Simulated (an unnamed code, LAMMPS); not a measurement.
# Settings and their price: liquid Li2CO3 at 1100 K (114 atoms)

Density of this cell: 1.79 g/cm³. The cell holds 114 atoms: 19 C, 57 O and 38 Li. Cell: a = 10.916 Å, b = 10.916 Å, c = 10.916 Å, α = 90.0°, β = 90.0°, γ = 90.0°. 38 Li+, 19 CO3 2- placed at random, at 1.79 g/cm³; overlaps pushed apart, then 10 ps at 1500 K with harmonic planar carbonate ions with charges +1 on C and -1 on O; Joung-Cheatham ions (J. Phys. Chem. B 112, 9020 (2008)); charges of ions scaled by 0.8. Snapshot after 20 ps at 1100 K and fixed volume.

Geometry: as in the input.

Reference run: Kohn-Sham DFT, PBE, PAW (set soft_2), plane waves (unnamed code), cutoff 420 eV, Γ point, fermi-dirac smearing of 0.025 eV.

| Item | Value |
| --- | --- |
| r.m.s. force component | 2.592 eV/Å |
| pressure | 7.846 GPa |
| gap (highest filled to lowest empty level) | 1.21 eV |
| SCF cycles | 11 |
| time | 44 s on 4 threads of Arm Neoverse N1, shared host |

Variants, in no order:
A. functional r2SCAN (500 eV)
B. support functions medium
C. cutoff 300 eV

**Question.** Rank the variants by how far their forces lie from the reference's, least first.

B, C, A.

```tsv
variant	Δ force, r.m.s. (meV/Å)	share of r.m.s. force (%)
B. support functions medium	6.28	0.242
C. cutoff 300 eV	110	4.25
A. functional r2SCAN (500 eV)	230	8.89
```

[Logs are printed without paths, hosts, clocks, repeated set-up lines and the standing remarks that a program may print on its own settings, such as how far it seeks lower states.]

[Hosts, paths, dates, database ids (printed as entryN), source tags and the programs' standing remarks are cut or masked in the printed files.]
